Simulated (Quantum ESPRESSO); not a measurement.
# K2Se: deformation potentials from strained cells

What does a small strain do to the gap and valleys of K2Se? The cell was relaxed beforehand at this level; its volume lies 10.2 % under that of the starting entry.

Main program and level: Quantum ESPRESSO 7.5; DFT LDA, scalar-relativistic, plane waves, GBRV ultrasoft pseudopotentials.

## (1) Starting point

It takes space group Fm-3m (No. 225, cubic). The conventional cell has a = 7.407 Å, b = 7.407 Å, c = 7.407 Å, α = 90.00°, β = 90.00°, γ = 90.00°. Nearest to K lie 4 Se at 3.21 Å. Nearest to Se lie 8 K at 3.21 Å. Farther neighbours and most contacts between anions are not listed.

## (2) Ground state

The self-consistent density of the unstrained cell, on which its band runs build.

File scf.in:

```
 &control
    calculation='scf',
    prefix='x',
    outdir='./tmp',
    pseudo_dir='./pseudo',
    tprnfor=.true.,
    tstress=.true.,
 /
 &system
    ibrav=0,
    nat=3,
    ntyp=2,
    ecutwfc=40.0,
    ecutrho=240.0,
    occupations='fixed',
    nbnd=14,
 /
 &electrons
    conv_thr=1.0d-12,
    mixing_beta=0.7,
    electron_maxstep=100,
 /
ATOMIC_SPECIES
 K      39.0983  K.upf
 Se     78.9710  Se.upf
CELL_PARAMETERS angstrom
     0.000000000    3.703401391    3.703401391
     3.703401391    0.000000000    3.703401391
     3.703401391    3.703401391    0.000000000
ATOMIC_POSITIONS crystal
 K      0.250000000   0.250000000   0.250000000
 K      0.750000000   0.750000000   0.750000000
 Se     0.000000000   0.000000000   0.000000000
K_POINTS automatic
 6 6 6 0 0 0
```

Started as:

```console
OMP_NUM_THREADS=1 mpirun -n 4 pw.x -nk 4 -in scf.in > scf.out
```

What it wrote:

```text
Program PWSCF v.7.5

     This program is part of the open-source Quantum ESPRESSO suite
     for quantum simulation of materials; please cite
         "P. Giannozzi et al., J. Phys.:Condens. Matter 21 395502 (2009);
         "P. Giannozzi et al., J. Phys.:Condens. Matter 29 465901 (2017);
         "P. Giannozzi et al., J. Chem. Phys. 152 154105 (2020);
     in publications or presentations arising from this work. More details at

     Message from routine setup:
[...]
Total force =     0.000000     Total SCF correction =     0.000000

     Computing stress (Cartesian axis) and pressure

          total   stress  (Ry/bohr**3)                   (kbar)     P=       -4.02
[...]
0.00000000  -0.00002733   0.00000000            0.00       -4.02        0.00
   0.00000000   0.00000000  -0.00002733            0.00        0.00       -4.02

     Writing all to output data dir ./tmp/x.save/ :
     XML data file, charge density, pseudopotentials, collected wavefunctions

   JOB DONE.
[key lines of the parts left out:]
!    total energy              =    -157.36225845 Ry
convergence has been achieved in  19 iterations
```

Elapsed: 11 s, on 4 MPI ranks of Arm Neoverse V2, shared host; peak memory 0.1 GiB; 43 s of CPU time.

Numbers from this step:

* free energy: -2141.0226 eV
* energy per atom: -713.6742 eV
* volume per atom: 33.86 Å³
* pressure: -0.4020 GPa
* gap on the ground-state mesh: 2.110 eV

At this level the gap is 2.11 eV on the k-mesh of the self-consistent run, which can miss the band edges.

## (3) Effective masses

Central differences along 13 directions give the curvature at each extremum. Two step lengths are used, which the caption names.

File bands.in:

```
 &control
  verbosity = 'high'
    calculation='bands',
    prefix='x',
    outdir='./tmp',
    pseudo_dir='./pseudo',
 /
 &system
  nbnd = 21
    ibrav=0,
    nat=3,
    ntyp=2,
    ecutwfc=40.0,
    ecutrho=240.0,
    occupations='fixed',
 /
 &electrons
  diago_full_acc = .true.
  diago_thr_init = 1.0d-9
    conv_thr=1.0d-12,
    mixing_beta=0.7,
    electron_maxstep=100,
 /
ATOMIC_SPECIES
 K      39.0983  K.upf
 Se     78.9710  Se.upf
CELL_PARAMETERS angstrom
     0.000000000    3.703401391    3.703401391
     3.703401391    0.000000000    3.703401391
     3.703401391    3.703401391    0.000000000
ATOMIC_POSITIONS crystal
 K      0.250000000   0.250000000   0.250000000
 K      0.750000000   0.750000000   0.750000000
 Se     0.000000000   0.000000000   0.000000000
K_POINTS crystal
 106
   0.000000000  0.000000000  0.000000000 1
   0.000000000  0.004715317  0.004715317 1
   0.004715317  0.000000000  0.004715317 1
   0.004715317  0.004715317  0.000000000 1
   0.003334233  0.003334233  0.006668465 1
  -0.003334233  0.003334233  0.000000000 1
   0.003334233  0.006668465  0.003334233 1
  -0.003334233  0.000000000  0.003334233 1
      [... 98 more points cut here ...]
```

Started as:

```console
OMP_NUM_THREADS=1 mpirun -n 4 pw.x -nk 4 -in bands.in > bands.out
```

What it wrote:

```text
[banner, memory and clock lines left out]
Program PWSCF v.7.5

     Atomic positions and unit cell read from directory:
     ./tmp/x.save/

     Message from routine setup:
     using ibrav=0 with symmetry is DISCOURAGED, use correct ibrav instead

     G-vector sticks info

     bravais-lattice index     =            0
     lattice parameter (alat)  =       9.8973  a.u.
     unit-cell volume          =     685.5339 (a.u.)^3
     number of atoms/cell      =            3
     number of atomic types    =            2
     number of electrons       =        24.00
[...]
10.2522  10.2522  10.8178  10.8193  10.8193

          k = 0.0000 0.0067-0.0000 (  2891 PWs)   bands (ev):

[...]
10.2522  10.2522  10.8178  10.8193  10.8193

          k =-0.0000 0.0000 0.0067 (  2891 PWs)   bands (ev):

[...]
10.2522  10.2522  10.8178  10.8193  10.8193

     [... levels at further points cut ...]
          k =-0.6686-0.0385-0.0385 (  2925 PWs)   bands (ev):

   -26.0484 -26.0188 -10.1645  -9.9574  -9.9564  -9.5909  -9.5902  -9.5571
    -7.1113   1.8229   2.7275   2.7422   5.9424   7.6903   9.0361   9.4675
     9.9990  10.0678  10.4796  10.6765  10.7577

     XML data file, pseudopotentials, collected wavefunctions
```

The job ended after 51 s (4 MPI ranks; peak memory 0.09 GiB; 3.4 min of CPU time).

This step gave:

```yaml
gap: 2.11 eV
least_direct_gap_at_the_extrema: 2.359 eV
```

Principal masses from central differences at 0.008 and 0.03 1/Å; none where several bands meet, where no mass tensor could be fitted or where the gap at the point is too small for a parabola; 0.04 and 0.08 1/Å away from Γ, extrapolated to zero step, since the plane-wave count jumps with k. Band extrema:

```tsv
band	point	k1	k2	k3	valleys in the zone	degeneracy	E - E_VBM (eV)	direct gap there (eV)	m1 (m_e)	m2 (m_e)	m3 (m_e)	DOS mass of one valley (m_e)	conductivity mass (m_e)	non-parabolicity (1/eV)
conduction	Γ	0	0	0	1	1	2.11	2.359	0.301	0.301	0.301	0.301	0.301	-
valence	X	0	0.5	0.5	3	2	0	3.173	-	-	-	-	-	-
```

The refined gap is 2.110 eV, within a few meV of the value on the ground-state mesh.

## (4) Ground state of the strained cell: uniform, +1 %

Uniform scaling of the cell gives the volume potentials and the stiffness against it.

The cell differs from the one that the last finished run ended in (a 5.237 → 5.290 Å, b 5.237 → 5.290 Å, c 5.237 → 5.290 Å).

scf.in: that of step 2 with these lines changed.

```diff
@@ -18,3 +18,3 @@
  &electrons
-    conv_thr=1.0d-12,
+    conv_thr=1.0d-10,
     mixing_beta=0.7,
@@ -26,5 +26,5 @@
 CELL_PARAMETERS angstrom
-     0.000000000    3.703401391    3.703401391
-     3.703401391    0.000000000    3.703401391
-     3.703401391    3.703401391    0.000000000
+     0.000000000    3.740435405    3.740435405
+     3.740435405    0.000000000    3.740435405
+     3.740435405    3.740435405    0.000000000
 ATOMIC_POSITIONS crystal
@@ -34,2 +34,2 @@
 K_POINTS automatic
- 6 6 6 0 0 0
+ 4 4 4 0 0 0
```

Started as:

```console
OMP_NUM_THREADS=1 mpirun -n 4 pw.x -nk 4 -in scf.in > scf.out
```

What it wrote:

```text
[banner, memory and clock lines left out]
Program PWSCF v.7.5

     Message from routine setup:
     using ibrav=0 with symmetry is DISCOURAGED, use correct ibrav instead

     G-vector sticks info

     bravais-lattice index     =            0
     lattice parameter (alat)  =       9.9962  a.u.
     unit-cell volume          =     706.3063 (a.u.)^3
     number of atoms/cell      =            3
     number of atomic types    =            2
     number of electrons       =        24.00
[...]
atom    3 type  2   force =     0.00000000   -0.00000000   -0.00000000

     Total force =     0.000000     Total SCF correction =     0.000000

     Computing stress (Cartesian axis) and pressure

          total   stress  (Ry/bohr**3)                   (kbar)     P=      -10.14
[...]
-0.00000000  -0.00006891  -0.00000000           -0.00      -10.14       -0.00
   0.00000000  -0.00000000  -0.00006891            0.00       -0.00      -10.14

     XML data file, charge density, pseudopotentials, collected wavefunctions
[key lines of the parts left out:]
!    total energy              =    -157.36226757 Ry
convergence has been achieved in  19 iterations
```

Elapsed: 8 s, on 4 MPI ranks; peak memory 0.22 GiB; 31 s of CPU time.

A gap read on the k-mesh alone can miss the band edges.

## (5) Strained cell: uniform, +1 %

The levels at the band extrema in this cell.

File bands.in:

```
 &control
  verbosity = 'high'
    calculation='bands',
    prefix='x',
    outdir='./tmp',
    pseudo_dir='./pseudo',
 /
 &system
  nbnd = 19
    ibrav=0,
    nat=3,
    ntyp=2,
    ecutwfc=40.0,
    ecutrho=240.0,
    occupations='fixed',
 /
 &electrons
  diago_full_acc = .true.
  diago_thr_init = 1.0d-9
    conv_thr=1.0d-10,
    mixing_beta=0.7,
    electron_maxstep=100,
 /
ATOMIC_SPECIES
 K      39.0983  K.upf
 Se     78.9710  Se.upf
CELL_PARAMETERS angstrom
     0.000000000    3.740435405    3.740435405
     3.740435405    0.000000000    3.740435405
     3.740435405    3.740435405    0.000000000
ATOMIC_POSITIONS crystal
 K      0.250000000   0.250000000   0.250000000
 K      0.750000000   0.750000000   0.750000000
 Se     0.000000000   0.000000000   0.000000000
K_POINTS crystal
 4
   0.000000000  0.000000000  0.000000000 1
   0.000000000  0.500000000  0.500000000 1
   0.500000000  0.000000000  0.500000000 1
   0.500000000  0.500000000  0.000000000 1
```

Started as:

```console
OMP_NUM_THREADS=1 mpirun -n 4 pw.x -nk 4 -in bands.in > bands.out
```

What it wrote:

```text
[banner, memory and clock lines left out]
Program PWSCF v.7.5

     Atomic positions and unit cell read from directory:
     ./tmp/x.save/

     Message from routine setup:
     using ibrav=0 with symmetry is DISCOURAGED, use correct ibrav instead

     G-vector sticks info

     bravais-lattice index     =            0
     lattice parameter (alat)  =       9.9962  a.u.
     unit-cell volume          =     706.3063 (a.u.)^3
     number of atoms/cell      =            3
     number of atomic types    =            2
     number of electrons       =        24.00
[...]
9.9492   9.9492  10.4670

          k = 0.7071 0.0000 0.0000 (  3026 PWs)   bands (ev):

   -26.3013 -26.2747 -10.3736 -10.1894 -10.1894  -9.8503  -9.8503  -9.8196
[...]
9.7818   9.7818  10.0409

          k = 0.0000 0.7071 0.0000 (  3026 PWs)   bands (ev):

[...]
9.7818   9.7818  10.0409

          k = 0.0000 0.0000 0.7071 (  3026 PWs)   bands (ev):

   -26.3013 -26.2747 -10.3736 -10.1894 -10.1894  -9.8503  -9.8503  -9.8196
    -7.3239   1.6406   2.5383   2.5383   5.7187   7.4047   8.8170   9.2635
     9.7818   9.7818  10.0409

     XML data file, pseudopotentials, collected wavefunctions
```

Run time: 3.3 s. Hardware: 4 MPI ranks; peak memory 0.22 GiB.

From the highest filled level of the list; bands 1 to 12 are filled. Levels at the listed points:

```tsv
k1	k2	k3	band 10 (eV)	band 11 (eV)	band 12 (eV)	band 13 (eV)	band 14 (eV)	band 15 (eV)
0	0	0	-0.2158	-0.2158	-0.2158	2.048	5.159	5.159
0	0.5	0.5	-0.8977	0	0	3.18	4.866	6.279
0.5	0	0.5	-0.8977	0	0	3.18	4.866	6.279
0.5	0.5	0	-0.8977	0	0	3.18	4.866	6.279
```

## (6) Ground state of the strained cell: uniform, -1 %

The same strain reversed: the difference of the two runs gives the linear term.

The cell differs from the one that the last finished run ended in (a 5.290 → 5.185 Å, b 5.290 → 5.185 Å, c 5.290 → 5.185 Å).

scf.in: that of step 4 with these lines changed.

```diff
@@ -26,5 +26,5 @@
 CELL_PARAMETERS angstrom
-     0.000000000    3.740435405    3.740435405
-     3.740435405    0.000000000    3.740435405
-     3.740435405    3.740435405    0.000000000
+     0.000000000    3.666367377    3.666367377
+     3.666367377    0.000000000    3.666367377
+     3.666367377    3.666367377    0.000000000
 ATOMIC_POSITIONS crystal
```

Started as:

```console
OMP_NUM_THREADS=1 mpirun -n 4 pw.x -nk 4 -in scf.in > scf.out
```

What it wrote:

```text
[banner, memory and clock lines left out]
Program PWSCF v.7.5

     Message from routine setup:
     using ibrav=0 with symmetry is DISCOURAGED, use correct ibrav instead

     G-vector sticks info

     bravais-lattice index     =            0
     lattice parameter (alat)  =       9.7983  a.u.
     unit-cell volume          =     665.1729 (a.u.)^3
     number of atoms/cell      =            3
     number of atomic types    =            2
     number of electrons       =        24.00
[...]
atom    3 type  2   force =     0.00000000    0.00000000    0.00000000

     Total force =     0.000000     Total SCF correction =     0.000000

     Computing stress (Cartesian axis) and pressure

          total   stress  (Ry/bohr**3)                   (kbar)     P=        2.96
[...]
0.00000000   0.00002010   0.00000000            0.00        2.96        0.00
   0.00000000   0.00000000   0.00002010            0.00        0.00        2.96

     XML data file, charge density, pseudopotentials, collected wavefunctions
[key lines of the parts left out:]
!    total energy              =    -157.36114871 Ry
convergence has been achieved in  20 iterations
```

It took 6.2 s on 4 MPI ranks; peak memory 0.22 GiB; 25 s of CPU time.

The run ends at a pressure of 0.30 GPa.

## (7) Strained cell: uniform, -1 %

bands.in: that of step 5 with these lines changed.

```diff
@@ -27,5 +27,5 @@
 CELL_PARAMETERS angstrom
-     0.000000000    3.740435405    3.740435405
-     3.740435405    0.000000000    3.740435405
-     3.740435405    3.740435405    0.000000000
+     0.000000000    3.666367377    3.666367377
+     3.666367377    0.000000000    3.666367377
+     3.666367377    3.666367377    0.000000000
 ATOMIC_POSITIONS crystal
```

Started as:

```console
OMP_NUM_THREADS=1 mpirun -n 4 pw.x -nk 4 -in bands.in > bands.out
```

What it wrote:

```text
[banner, memory and clock lines left out]
Program PWSCF v.7.5

     Atomic positions and unit cell read from directory:
     ./tmp/x.save/

     Message from routine setup:
     using ibrav=0 with symmetry is DISCOURAGED, use correct ibrav instead

     G-vector sticks info

     bravais-lattice index     =            0
     lattice parameter (alat)  =       9.7983  a.u.
     unit-cell volume          =     665.1729 (a.u.)^3
     number of atoms/cell      =            3
     number of atomic types    =            2
     number of electrons       =        24.00
[...]
10.5687  10.5687  11.1869

          k = 0.7071 0.0000 0.0000 (  2874 PWs)   bands (ev):

   -25.7882 -25.7545  -9.9631  -9.7237  -9.7237  -9.3171  -9.3171  -9.2805
[...]
10.3630  10.3630  10.8176

          k = 0.0000 0.7071 0.0000 (  2874 PWs)   bands (ev):

[...]
10.3630  10.3630  10.8176

          k = 0.0000 0.0000 0.7071 (  2874 PWs)   bands (ev):

   -25.7882 -25.7545  -9.9631  -9.7237  -9.7237  -9.3171  -9.3171  -9.2805
    -6.8808   1.9876   2.9639   2.9639   6.1246   7.9189   9.2765   9.9991
    10.3630  10.3630  10.8176

     XML data file, pseudopotentials, collected wavefunctions
```

Elapsed: 2.8 s, on 4 MPI ranks; peak memory 0.22 GiB; 11 s of CPU time.

From the highest filled level of the list; bands 1 to 12 are filled. Levels at the listed points:

```tsv
k1	k2	k3	band 10 (eV)	band 11 (eV)	band 12 (eV)	band 13 (eV)	band 14 (eV)	band 15 (eV)
0	0	0	-0.286	-0.286	-0.286	2.171	5.139	5.139
0	0.5	0.5	-0.9763	0	0	3.161	4.955	6.313
0.5	0	0.5	-0.9763	0	0	3.161	4.955	6.313
0.5	0.5	0	-0.9763	0	0	3.161	4.955	6.313
```

## (8) Ground state of the strained cell: along z, +1 %

A stretch along z lowers the symmetry: it can split degenerate edges and shift valleys on the z axis against those on x and y.

The cell differs from the one that the last finished run ended in (a 5.185 → 5.264 Å, b 5.185 → 5.264 Å, c 5.185 → 5.237 Å, γ 60.0 → 59.7°).

scf.in: that of step 6 with these lines changed.

```diff
@@ -26,5 +26,5 @@
 CELL_PARAMETERS angstrom
-     0.000000000    3.666367377    3.666367377
-     3.666367377    0.000000000    3.666367377
-     3.666367377    3.666367377    0.000000000
+     0.000000000    3.703401391    3.740435405
+     3.703401391    0.000000000    3.740435405
+     3.703401391    3.703401391    0.000000000
 ATOMIC_POSITIONS crystal
```

Started as:

```console
OMP_NUM_THREADS=1 mpirun -n 4 pw.x -nk 4 -in scf.in > scf.out
```

What it wrote:

```text
[banner, memory and clock lines left out]
Program PWSCF v.7.5

     Message from routine setup:
     using ibrav=0 with symmetry is DISCOURAGED, use correct ibrav instead

     G-vector sticks info

     bravais-lattice index     =            0
     lattice parameter (alat)  =       9.9469  a.u.
     unit-cell volume          =     692.3893 (a.u.)^3
     number of atoms/cell      =            3
     number of atomic types    =            2
     number of electrons       =        24.00
[...]
atom    3 type  2   force =    -0.00000000    0.00000000    0.00000000

     Total force =     0.000000     Total SCF correction =     0.000000

     Computing stress (Cartesian axis) and pressure

          total   stress  (Ry/bohr**3)                   (kbar)     P=       -6.18
[...]
0.00000000  -0.00003738  -0.00000000            0.00       -5.50       -0.00
  -0.00000000  -0.00000000  -0.00005134           -0.00       -0.00       -7.55

     XML data file, charge density, pseudopotentials, collected wavefunctions
[key lines of the parts left out:]
!    total energy              =    -157.36228362 Ry
convergence has been achieved in  24 iterations
```

Run time: 13 s. Hardware: 4 MPI ranks; peak memory 0.22 GiB; 50 s of CPU time.

The run ends at a pressure of -0.62 GPa.

## (9) Strained cell: along z, +1 %

bands.in: that of step 7 with these lines changed.

```diff
@@ -27,5 +27,5 @@
 CELL_PARAMETERS angstrom
-     0.000000000    3.666367377    3.666367377
-     3.666367377    0.000000000    3.666367377
-     3.666367377    3.666367377    0.000000000
+     0.000000000    3.703401391    3.740435405
+     3.703401391    0.000000000    3.740435405
+     3.703401391    3.703401391    0.000000000
 ATOMIC_POSITIONS crystal
```

Started as:

```console
OMP_NUM_THREADS=1 mpirun -n 4 pw.x -nk 4 -in bands.in > bands.out
```

What it wrote:

```text
[banner, memory and clock lines left out]
Program PWSCF v.7.5

     Atomic positions and unit cell read from directory:
     ./tmp/x.save/

     Message from routine setup:
     using ibrav=0 with symmetry is DISCOURAGED, use correct ibrav instead

     G-vector sticks info

     bravais-lattice index     =            0
     lattice parameter (alat)  =       9.9469  a.u.
     unit-cell volume          =     692.3893 (a.u.)^3
     number of atoms/cell      =            3
     number of atomic types    =            2
     number of electrons       =        24.00
[...]
10.1914  10.1914  10.6899

          k = 0.7107 0.0000 0.0000 (  2962 PWs)   bands (ev):

   -26.1328 -26.1061 -10.2427 -10.0467 -10.0229  -9.6801  -9.6727  -9.6427
[...]
9.9070   9.9940  10.3134

          k = 0.0000 0.7107 0.0000 (  2962 PWs)   bands (ev):

[...]
9.9070   9.9940  10.3134

          k = 0.0000 0.0000 0.7036 (  2962 PWs)   bands (ev):

   -26.1360 -26.1030 -10.2280 -10.0417 -10.0417  -9.6760  -9.6760  -9.6458
    -7.1779   1.7421   2.6856   2.6856   5.8379   7.5936   8.9498   9.4451
    10.0155  10.0155  10.2484

     XML data file, pseudopotentials, collected wavefunctions
```

The job ended after 3.3 s (4 MPI ranks; peak memory 0.22 GiB; 13 s of CPU time).

From the highest filled level of the list; bands 1 to 12 are filled. Levels at the listed points:

```tsv
k1	k2	k3	band 10 (eV)	band 11 (eV)	band 12 (eV)	band 13 (eV)	band 14 (eV)	band 15 (eV)
0	0	0	-0.2552	-0.2439	-0.2439	2.079	5.123	5.164
0	0.5	0.5	-0.9277	-0.0181	-0.0121	3.172	4.876	6.288
0.5	0	0.5	-0.9277	-0.0181	-0.0121	3.172	4.876	6.288
0.5	0.5	0	-0.9435	0	0	3.152	4.908	6.264
```

(Continued in part 2 of 2.)

[Launcher and loader lines and one remark on files are left out of these logs.]

[Logs are printed without paths, hosts, clocks, repeated set-up lines and the standing remarks that a program may print on its own settings, such as how far it seeks lower states.]

[Hosts, paths, dates, database ids (printed as entryN), source tags and the programs' standing remarks are cut or masked in the printed files.]
